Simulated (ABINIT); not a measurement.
# Quasiparticle gap of Li3OBr (Pm-3m) in ABINIT, part 3 of 3

Aim: the G0W0 gap of Li3OBr (Pm-3m) on LDA, step by step.

ABINIT 10.8.3; LDA and many-body steps on it, plane waves. Known limits of the many-body steps: not at the basis limit; no spin-orbit coupling; coarse k mesh.

So far. Step 4 (Empty states on the mesh, 2×2×2 mesh, 40 bands): On this mesh the gap is 4.253 eV. Step 5 (Screening, 2×2×2 mesh, 36 bands, screening to 87.1 eV): Local fields lower ε∞ by 10 %. On a Γ-centred mesh this coarse the value itself is usually too large, while a short band sum pulls it down.

## Step 6: Self-energy, 2×2×2 mesh, 36 bands, screening to 87.1 eV

The self-energy is evaluated for the states that the input lists, and the levels follow from it, in one-shot runs by the linearised quasiparticle equation.

This step: G0W0 on LDA, plane waves, norm-conserving pseudopotentials.

run.abi reads:

```
acell 3*1.0 Angstrom
rprim 
  3.948643000000 0.000000000000 0.000000000000
  0.000000000000 3.948643000000 0.000000000000
  0.000000000000 0.000000000000 3.948643000000
ntypat 3
znucl 3 35 8
natom 5
typat 1 1 1 2 3
xred 
  0.500000000000 0.000000000000 0.000000000000
  0.000000000000 0.000000000000 0.500000000000
  0.000000000000 0.500000000000 0.000000000000
  0.500000000000 0.500000000000 0.500000000000
  0.000000000000 0.000000000000 0.000000000000
pp_dirpath "pseudos"
pseudos "Li.upf, Br.upf, O.upf"
ecut 36
ngkpt 2 2 2
nshiftk 1
shiftk 0 0 0
kptopt 1
chksymbreak 0
istwfk *1
occopt 1
irdwfk 1
optdriver 4
nband 36
gwcalctyp 0
ecutsigx 36
symsigma 1
nkptgw 2
kptgw 
  0.5000000000 0.5000000000 0.0000000000
  0.0000000000 0.0000000000 0.0000000000
bdgw 
  10 13
  9 14
ecuteps 3.2
irdscr 1
ppmodel 1
indata_prefix "in"
outdata_prefix "out"
tmpdata_prefix "tmp"
```

Command:

```
$ OMP_NUM_THREADS=1 mpirun -n 4 abinit run.abi > log
```

Numbers of over 12 decimals in the logs are rounded to 6 here.

The log of the run:

```text
.Version 10.8.3 of ABINIT. v10.8.2 released Aug 2026.

 Symmetries : space group Pm -3 m (#221); Bravais cP (primitive cubic)
[... echo of the input left out ...]
== DATASET  1 ==================================================================
-   mpi_nproc: 4, omp_nthreads: 1 (-1 if OMP is not activated)

--- !DatasetInfo
iteration_state: {dtset: 1, }
dimensions: {natom: 5, nkpt: 4, mband: 36, nsppol: 1, nspinor: 1, nspden: 1, mpw: 4337, }
cutoff_energies: {ecut:  36.0, pawecutdg:  -1.0, }
electrons: {nelect:   2.20000000E+01, charge:   0.00000000E+00, occopt:   1.00000000E+00, tsmear:   1.00000000E-02, }

 SIGMA: Calculation of the GW corrections

 Based on a program developped by R.W. Godby, V. Olevano, G. Onida, and L. Reining.
 Incorporated in ABINIT by V. Olevano, G.-M. Rignanese, and M. Torrent.
.Using double precision arithmetic ; gwpc =  8

[... cell and pseudopotentials left out ...]
--------------------------------------------------------------------------------

 ==== K-mesh for the wavefunctions ====
 Number of points in the irreducible wedge :     4
[... list of points left out ...]
 Together with 48 symmetry operations and time-reversal symmetry
 yields     8 points in the full Brillouin Zone.

 ==== Q-mesh for screening function ====
 Number of points in the irreducible wedge :     4
[... list of points left out ...]
 Together with 48 symmetry operations and time-reversal symmetry
 yields     8 points in the full Brillouin Zone.

 vcoul_init : cutoff-mode = AUXILIARY_FUNCTION
 q-points for optical limit:   1
     1)      0.000010    0.000020    0.000030
 setmesh: FFT mesh size selected  =    45x   45x   45
          total number of points  =        91125

 Number of electrons calculated from density =   22.0000; Expected =   22.0000
 average of density, n =  0.052952
 r_s =    1.6520
 omega_plasma =   22.1971 [eV]

 === KS Band Gaps ===
  >>>> For spin  1
   Minimum direct gap =   4.2527 [eV], located at k-point      :   0.5000  0.5000  0.0000
   Fundamental gap    =   4.2527 [eV], Top of valence bands at :   0.5000  0.5000  0.0000
                                       Bottom of conduction at :   0.5000  0.5000  0.0000
 SIGMA fundamental parameters:
 PLASMON POLE MODEL  1
 number of plane-waves for SigmaX                 4337
 number of plane-waves for SigmaC and W            123
 number of plane-waves for wavefunctions          4337
 number of bands                                    36
 number of independent spin polarizations            1
 number of spinorial components                      1
 number of k-points in IBZ                           4
 number of q-points in IBZ                           4
 number of symmetry operations                      48
 number of k-points in BZ                            8
 number of q-points in BZ                            8
 number of frequencies for dSigma/dE                 9
 frequency step for dSigma/dE [eV]                0.25
 number of omega for Sigma on real axis              0
 max omega for Sigma on real axis  [eV]           0.00
 zcut for avoiding poles [eV]                     0.10

 EPSILON^-1 parameters (SCR file):
 dimension of the eps^-1 matrix on file            123
 dimension of the eps^-1 matrix used               123
 number of plane-waves for wavefunctions          4337
 number of bands                                    36
 number of q-points in IBZ                           4
 number of frequencies                               2
 number of real frequencies                          1
 number of imag frequencies                          1

 matrix elements of self-energy operator (all in [eV])

 Perturbative Calculation

--- !SelfEnergy_ee
iteration_state: {dtset: 1, }
kpoint     : [   0.500,    0.500,    0.000, ]
spin       : 1
KS_gap     :    4.253
QP_gap     :    6.074
Delta_QP_KS:    1.821
data: !SigmaeeData |
     Band     E0 <VxcDFT>   SigX SigC(E0)      Z dSigC/dE  Sig(E)    E-E0       E
       10   1.879 -17.936 -22.847   4.507   0.774  -0.293 -18.249  -0.312   1.567
       11   1.879 -17.936 -22.847   4.507   0.774  -0.293 -18.249  -0.312   1.567
       12   6.132  -8.594  -3.577  -3.221   0.840  -0.191  -7.085   1.509   7.641
       13   7.831 -10.111  -5.108  -3.117   0.836  -0.196  -8.534   1.576   9.407

--- !SelfEnergy_ee
iteration_state: {dtset: 1, }
kpoint     : [   0.000,    0.000,    0.000, ]
spin       : 1
KS_gap     :    4.876
QP_gap     :    6.697
Delta_QP_KS:    1.821
data: !SigmaeeData |
     Band     E0 <VxcDFT>   SigX SigC(E0)      Z dSigC/dE  Sig(E)    E-E0       E
        9   1.464 -16.850 -21.555   4.245   0.780  -0.281 -17.209  -0.359   1.105
       10   1.464 -16.850 -21.555   4.245   0.780  -0.281 -17.209  -0.359   1.105
       11   1.464 -16.850 -21.555   4.245   0.780  -0.281 -17.209  -0.359   1.105
       12   6.340 -10.237  -5.215  -3.267   0.833  -0.200  -8.775   1.462   7.803
       13   8.012  -8.680  -3.736  -3.209   0.837  -0.194  -7.227   1.453   9.465
       14   8.012  -8.680  -3.736  -3.209   0.837  -0.194  -7.227   1.453   9.465

== END DATASET(S) ==============================================================
================================================================================

 -outvars: echo values of variables after computation  --------
           etotal      0.0000000000E+00
            nband          36
             nkpt           4
          spgroup         221
 [... the other variables as echoed above ...]

 Calculation completed.
```

It took 3.1 s on 4 MPI ranks of Intel Xeon Platinum 8488C (Sapphire Rapids), shared host; peak memory 0.48 GiB; 12 s of CPU time.

This step gave:

```yaml
g0w0_gap_on_the_points_computed: 6.074 eV
starting_gap_on_the_mesh: 4.253 eV
k_of_the_valence_top: 0.5, 0.5, 0
k_of_the_conduction_bottom: 0.5, 0.5, 0
z_at_the_valence_top: 0.774
z_at_the_conduction_bottom: 0.84
least_direct_g0w0_gap_on_the_computed_points: 6.074 eV
```

The gap on the mesh goes from 4.25 eV to 6.07 eV, a correction of +1.82 eV.

Limits: finite bands, cutoff and mesh; no spin-orbit coupling; coarse k mesh. v1 is the top filled band, c1 the lowest empty one. The levels before and after the correction (eV, zero at the valence-band top of each column):

```
           conduction bottom  valence top
Kohn-Sham               4.25         0.00
     G0W0               6.07         0.00
```

```
                       level  energy (eV)
Kohn-Sham  (0.5 0.5 0) v2-v1        0.000
Kohn-Sham     (0.5 0.5 0) c1        4.253
Kohn-Sham     (0.5 0.5 0) c2        5.952
     G0W0  (0.5 0.5 0) v2-v1        0.000
     G0W0     (0.5 0.5 0) c1        6.074
     G0W0     (0.5 0.5 0) c2        7.840
```

## Step 7: Where the time went

Times are wall times on 4 MPI ranks of Intel Xeon Platinum 8488C (Sapphire Rapids), shared host, good to a factor of about two.

```
                          step   time  share  memory (GiB)
                  ground state   13 s   33 %          0.37
bands along the symmetry lines   16 s   39 %          0.36
      empty states on the mesh  4.8 s   12 %           0.3
                     screening  3.4 s    8 %          0.53
                   self-energy  3.1 s    8 %          0.48
```

## Step 8: What came out

```
LDA gap              : 4.25 eV, direct
G0W0 gap on the mesh : 6.07 eV
GW settings          : 2×2×2 mesh, 36 bands, screening to 87.1 eV, Godby-Needs plasmon pole
known limits         : not at the basis limit; no spin-orbit coupling; coarse k mesh
```

G0W0 moves the gap on the mesh from 4.25 eV to 6.07 eV (+1.82 eV), with Z of 0.77 and 0.84 at the edges. Local fields lower the RPA ε∞ on this mesh from 5.01 to 4.49; a Γ-centred mesh this coarse tends to raise both, most where the direct gap is narrow, while a short band sum lowers them. Only 2 of the mesh's irreducible points were corrected, so a valley elsewhere could overtake. Bands and cutoff are finite, so the gap is not at the basis limit. The miss can reach some tenths of an eV and take either sign; the mesh is an error of its own. In the G0W0 run levels were corrected at 2 k points alone, so a gap called «on the mesh» is the least over those, and an edge elsewhere would be missed. The 2×2×2 mesh is coarse for this cell, which bears on the long-range parts of exchange and screening. The many-body steps are scalar-relativistic: spin-orbit coupling is not in them.

[Paths, hosts, dates, memory and timing lines, banners, echoed tables and standing remarks are left out of the program output.]

[Logs are printed without paths, hosts, clocks, repeated set-up lines and the standing remarks that a program may print on its own settings, such as how far it seeks lower states.]

[Runs of the session that timed out or met a known fault of the program may be left out.]

[Hosts, paths, dates, database ids (printed as entryN), source tags and the programs' standing remarks are cut or masked in the printed files.]

[G0W0 gaps are taken among the corrected bands and points alone; a level outside them can change the order at an edge.]

[Where the unnamed code stands beside ABINIT at settings called matched, ABINIT's density can come from a denser mesh and the files from another edition; pairs whose starting gaps differed by over 0.03 eV were left out, so agreement reads better than it is.]
